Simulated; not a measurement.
# The gap of GeSe (Pnma): a ladder of methods and an error budget, part 3 of 3

Wanted: the gap of GeSe (Pnma) by functionals, hybrids and G0W0, carried to the basis limit, with what remains uncertain.

Density functionals, hybrids, G0W0, plane waves, PAW. Known limits of the many-body steps: not at the basis limit; no spin-orbit coupling; coarse k mesh.

So far. Step 11 (G0W0, 2×4×4 mesh, 1073 empty bands, screening to 190 eV): Against the run with 2×4×4 mesh, 498 empty bands, screening to 114 eV, the gap moves by +0.07 eV. Step 12 (G0W0@HSE06, 2×4×4 mesh, 1073 empty bands, screening to …): Against the run with 2×4×4 mesh, 1073 empty bands, screening to 190 eV on PBE, the gap moves by +0.20 eV, while the start moved by +0.51 eV.

The database entry behind the starting cell differs from later determinations by our own check (about 0.3 % short), so it need not match the best structure at ambient conditions.

In doubt: masses and optical values from hybrid runs of this build are listed as unsure (step 12), which bears on the screening that GW takes from such a start; the program warns that the response may not be converged on this k-mesh (step 8), which bears on dielectric and field responses.

### Step 13. G0W0@PBE, 2×4×4 mesh, 1073 empty bands, screening to 190 eV, plasmon pole

A plasmon pole stands in for the full frequency dependence of the screening; this run shows what that costs in accuracy.

This step: G0W0 on PBE, plane waves, PAW.

File input.yaml:

```yaml
crystal:
  lattice:
    - [10.79, 0.0, 0.0]
    - [0.0, 3.82, 0.0]
    - [0.0, 0.0, 4.38]
  atoms:
    - { symbol: Ge, position: [0.121, 0.75, 0.894] }
    - { symbol: Ge, position: [0.621, 0.75, 0.606] }
    - { symbol: Ge, position: [0.379, 0.25, 0.394] }
    - { symbol: Ge, position: [0.879, 0.25, 0.106] }
    - { symbol: Se, position: [0.852, 0.75, 0.497] }
    - { symbol: Se, position: [0.352, 0.75, 0.003] }
    - { symbol: Se, position: [0.648, 0.25, 0.997] }
    - { symbol: Se, position: [0.148, 0.25, 0.503] }
kpoints:
  mp_grid: { grid: [2, 4, 4] }
hamiltonian:
  xc: pbe
scf:
  occupations: { method: fixed }
gw:
  n_empty_bands: 1073
  ecut_chi: 190.0
  qp_bands: [v2, c2]
  qp_kpoints: band_edges
  screening: { model: godby_needs }
```

Command:

```sh
$ dft run input.yaml --threads 3 --pin off --max-ram 92160MiB --backend cuda --events-out ev --progress --plain --runs-dir out --devices 1 --max-vram 13GiB  # rebuilt from the run's record
```

Numbers of over 12 decimals in the logs are rounded to 6 here.

What it wrote:

```text
GPUs: using 1 of 1 available (devices: 1).
[...]
GPU FFT provider: cuFFT
GPU libraries: cuBLAS 13.8.2, cuFFT 12.4.0, cuSOLVER 12.3.4
Crystal: 8 atoms, lattice volume = 180.534 Å³
Basis set: ecut = 420 eV, 3547 PW (Γ)
Bands: 72, of which v1, the nominal top of the filled ones, is band 60 counted from 1 (59 counted from 0)
Symmetry: 8 space group operations
[...]
k-points: 18 of 32
[...]
1    62     10.4118    -9.4416    -3.8047   -13.1510  0.7953    10.3165    10.3165  root
[...]
15    59      7.2763   -15.5597     1.1618   -13.7629  0.7823     6.6383     6.6413  root
    15    60      7.2763   -15.5597     1.1618   -13.7629  0.7823     6.6383     6.6413  root
    15    61     10.3731    -9.3487    -3.7734   -12.9991  0.7945    10.2502    10.2501  root
    15    62     10.3731    -9.3487    -3.7734   -12.9991  0.7945    10.2502    10.2501  root
[key lines of the parts left out:]
SCF converged after 6 iterations
Free energy (F): -39057.959961 eV
Fermi energy:    8.793721 eV
```

The job ended after 4.3 min (1 × NVIDIA H100 80GB HBM3 (shared by 6 runs) with 3 threads of AMD EPYC 7R13 (Zen 3), shared host; peak memory 6.4 GiB).

Numbers from this step:

* bands summed: 1133
* plasmon-pole fit frequency: 30.27 eV
* RPA ε∞ on this mesh (eigenvalues): 13.15, 14.09, 21.59
* plane waves in the screening matrix: 1077
* G0W0 gap on the mesh: 1.126 eV
* k of the valence top: 0, 0, 0
* k of the conduction bottom: 0, 0, 0
* starting gap on the mesh: 0.7349 eV
* least direct G0W0 gap on the computed points: 1.126 eV

Against the run with 2×4×4 mesh, 1073 empty bands, screening to 190 eV, the gap moves by −0.04 eV.

### Step 14. G0W0@PBE, 2×4×4 mesh, 1591 empty bands, screening to 247 eV, hard PAW files

Other atomic data (hard PAW) test the pseudisation: the cutoff goes from 420 to 820 eV, with the same valence electrons. Bands and screening cutoff change too, so the step is no clean test of the files.

input.yaml, as its differences from that of step 13:

```diff
@@ -18,2 +18,3 @@
   xc: pbe
+  pseudopotentials: { kind: paw, source: dft }
 scf:
@@ -21,6 +22,6 @@
 gw:
-  n_empty_bands: 1073
-  ecut_chi: 190.0
+  n_empty_bands: 1591
+  ecut_chi: 247.0
   qp_bands: [v2, c2]
   qp_kpoints: band_edges
-  screening: { model: godby_needs }
+  screening: { model: contour_deformation }
```

What it wrote:

```text
GPUs: using 1 of 1 available (devices: 1).
[...]
GPU FFT provider: cuFFT
GPU libraries: cuBLAS 13.8.2, cuFFT 12.4.0, cuSOLVER 12.3.4
Crystal: 8 atoms, lattice volume = 180.534 Å³
Basis set: ecut = 820 eV, 9615 PW (Γ)
Bands: 72, of which v1, the nominal top of the filled ones, is band 60 counted from 1 (59 counted from 0)
Symmetry: 8 space group operations
[...]
k-points: 18 of 32
[...]
1    62     11.5176    -9.4483    -3.8472   -13.1555  0.7702    11.3778    11.3775  root
[...]
15    59      8.3813   -15.5609     1.1687   -13.7635  0.7419     7.7420     7.7527  root
    15    60      8.3813   -15.5609     1.1687   -13.7635  0.7419     7.7420     7.7527  root
    15    61     11.4786    -9.3584    -3.8078   -13.0067  0.7679    11.3193    11.3190  root
    15    62     11.4786    -9.3584    -3.8078   -13.0067  0.7679    11.3193    11.3190  root
[key lines of the parts left out:]
SCF converged after 8 iterations
Free energy (F): -39075.039463 eV
Fermi energy:    9.898639 eV
```

It took 5.8 min on 1 × NVIDIA H100 80GB HBM3 (shared by 6 runs) with 3 threads; peak memory 14 GiB.

This step gave:

* bands summed: 1651
* RPA ε∞ on this mesh (eigenvalues): 13.16, 14.10, 21.60
* plane waves in the screening matrix: 1589
* G0W0 gap on the mesh: 1.191 eV
* k of the valence top: 0, 0, 0
* k of the conduction bottom: 0, 0, 0
* starting gap on the mesh: 0.7348 eV
* least direct G0W0 gap on the computed points: 1.191 eV

Against the run with 2×4×4 mesh, 1073 empty bands, screening to 190 eV, the gap moves by +0.02 eV.

### Step 15. G0W0@PBEsol, 2×4×4 mesh, 1073 empty bands, screening to 190 eV

This step: G0W0 on PBEsol, plane waves, PAW.

input.yaml, as its differences from that of step 14:

```diff
@@ -17,4 +17,3 @@
 hamiltonian:
-  xc: pbe
-  pseudopotentials: { kind: paw, source: dft }
+  xc: pbesol
 scf:
@@ -22,4 +21,4 @@
 gw:
-  n_empty_bands: 1591
-  ecut_chi: 247.0
+  n_empty_bands: 1073
+  ecut_chi: 190.0
   qp_bands: [v2, c2]
```

What it wrote:

```text
GPUs: using 1 of 1 available (devices: 1).
[...]
GPU FFT provider: cuFFT
GPU libraries: cuBLAS 13.8.2, cuFFT 12.4.0, cuSOLVER 12.3.4
Crystal: 8 atoms, lattice volume = 180.534 Å³
Basis set: ecut = 420 eV, 3547 PW (Γ)
Bands: 72, of which v1, the nominal top of the filled ones, is band 60 counted from 1 (59 counted from 0)
Symmetry: 8 space group operations
[...]
k-points: 18 of 32
[...]
1    62     10.2209    -9.4739    -3.8045   -13.3098  0.7693    10.2524    10.2524  root
[...]
15    59      7.1311   -15.5132     1.1656   -13.8607  0.7407     6.6381     6.6443  root
    15    60      7.1311   -15.5132     1.1656   -13.8607  0.7407     6.6381     6.6443  root
    15    61     10.1868    -9.3735    -3.7810   -13.1591  0.7669    10.1915    10.1915  root
    15    62     10.1868    -9.3735    -3.7810   -13.1591  0.7669    10.1915    10.1915  root
[key lines of the parts left out:]
SCF converged after 7 iterations
Free energy (F): -38712.670937 eV
Fermi energy:    8.662057 eV
```

Elapsed: 4 min, on 1 × NVIDIA H100 80GB HBM3 (shared by 6 runs) with 3 threads; peak memory 5.8 GiB.

This step gave:

| Quantity | Value |
| --- | --- |
| bands summed | 1133 |
| RPA ε∞ on this mesh (eigenvalues) | 13.57, 14.55, 23.25 |
| plane waves in the screening matrix | 1077 |
| G0W0 gap on the mesh | 1.155 eV |
| k of the valence top | 0, 0, 0 |
| k of the conduction bottom | 0, 0, 0 |
| starting gap on the mesh | 0.6815 eV |
| least direct G0W0 gap on the computed points | 1.155 eV |

Against the run with 2×4×4 mesh, 1073 empty bands, screening to 190 eV on HSE06, the gap moves by −0.21 eV, while the start moved by −0.56 eV.

### Step 16. The ladder

Times are wall times on 1 × NVIDIA H100 80GB HBM3 (shared by 6 runs) with 3 threads of AMD EPYC 7R13 (Zen 3), shared host, good to a factor of about two. G0W0 rows are gaps on the mesh, lowered by the amount that the mesh misses the start's edges, a rough step that assumes the same correction there.

| level | gap (eV) | least direct gap (eV) | time |
| --- | --- | --- | --- |
| PBE | 0.64 | 0.73 | 4.3 s |
| LDA | 0.58 | 0.68 | 9.2 s |
| PBEsol | 0.58 | 0.68 | 9.7 s |
| PBE+SOC | 0.61 | 0.71 | 12 s |
| HSE06 | 1.13 | 1.24 | 39 s |
| PBE0 | 1.71 | 1.90 | 47 s |
| G0W0@PBE (176 empty bands) | 0.87 | - | 26 s |
| G0W0@PBE (498 empty bands) | 1.00 | - | 43 s |
| G0W0@PBE (1073 empty bands) | 1.07 | - | 2.6 min |
| G0W0@HSE06 (1073 empty bands) | 1.25 | - | 7.8 min |
| G0W0@PBE (1073 empty bands, plasmon pole) | 1.03 | - | 4.3 min |
| G0W0@PBE (1591 empty bands, hard PAW) | 1.09 | - | 5.8 min |
| G0W0@PBEsol (1073 empty bands) | 1.05 | - | 4 min |

### Step 17. Adding up the best estimate

| term | eV | running total (eV) |
| --- | --- | --- |
| G0W0 on the mesh, top rung | 1.167 | 1.167 |
| to the limit, by a line in one over the bands through the two top rungs | +0.067 | 1.234 |
| band edges off the mesh | −0.099 | 1.135 |
| spin-orbit change, from PBE | −0.024 | 1.111 |

Changes that are not added in, each against a run with equal bands and cutoff:

| change | eV |
| --- | --- |
| start HSE06 | +0.20 |
| plasmon pole in place of full frequency | −0.04 |
| start PBEsol | −0.01 |

### Step 18. Summary of results

```
PBE gap                                        : 0.64 eV, indirect
HSE06                                          : 1.13 eV
PBE0                                           : 1.71 eV
G0W0, top rung on the mesh                     : 1.17 eV
best estimate, G0W0@PBE with spin-orbit change : 1.11 eV
GW settings of the top rung                    : 2×4×4 mesh, 1073 empty bands, screening to 190 eV
known limits                                   : one-shot GW, static lattice; one k mesh, untested; coarse k mesh
```

In words: The best estimate for G0W0@PBE is 1.11 eV, indirect by PBE+SOC, against 0.61 eV at the start (both with spin-orbit coupling). The pair of rungs below gives a limit −0.04 eV away. The term for edges off the mesh assumes that the correction there equals that on the mesh, which is rough. On hard PAW files with 1651 bands the gap on the mesh is 1.19 eV, against a limit of 1.23 eV on default PAW files; that run is itself short of its own limit, so the pair doesn't isolate the files. Of the changes left open the largest, +0.20 eV, comes from starting at HSE06. Among the functionals HSE06 comes nearest: −0.01 eV from the estimate without its spin-orbit term (1.13 eV). The RPA ε∞ on the GW mesh averages 16.3 against 17.3 from perturbation theory, which takes a denser mesh of its own and holds the xc response as well. All runs took 30 min, 87 % of it in G0W0. The 2×4×4 mesh is coarse for this cell (its supercell is 15 Å along the shortest edge). The RPA ε∞ on it, from the PBE start, is 13.15, 14.09 and 21.59; such meshes misread the long-range screening, most where the gap is narrow.

[Paths, hosts, dates, memory and timing lines, banners, echoed tables and standing remarks are left out of the program output.]

[Logs are printed without paths, hosts, clocks, repeated set-up lines and the standing remarks that a program may print on its own settings, such as how far it seeks lower states.]

[Runs of the session that timed out or met a known fault of the program may be left out.]

[Cells called generated may have been cut or substituted from an entry of the Crystallography Open Database or the Materials Project.]

[Hosts, paths, dates, database ids (printed as entryN), source tags and the programs' standing remarks are cut or masked in the printed files.]
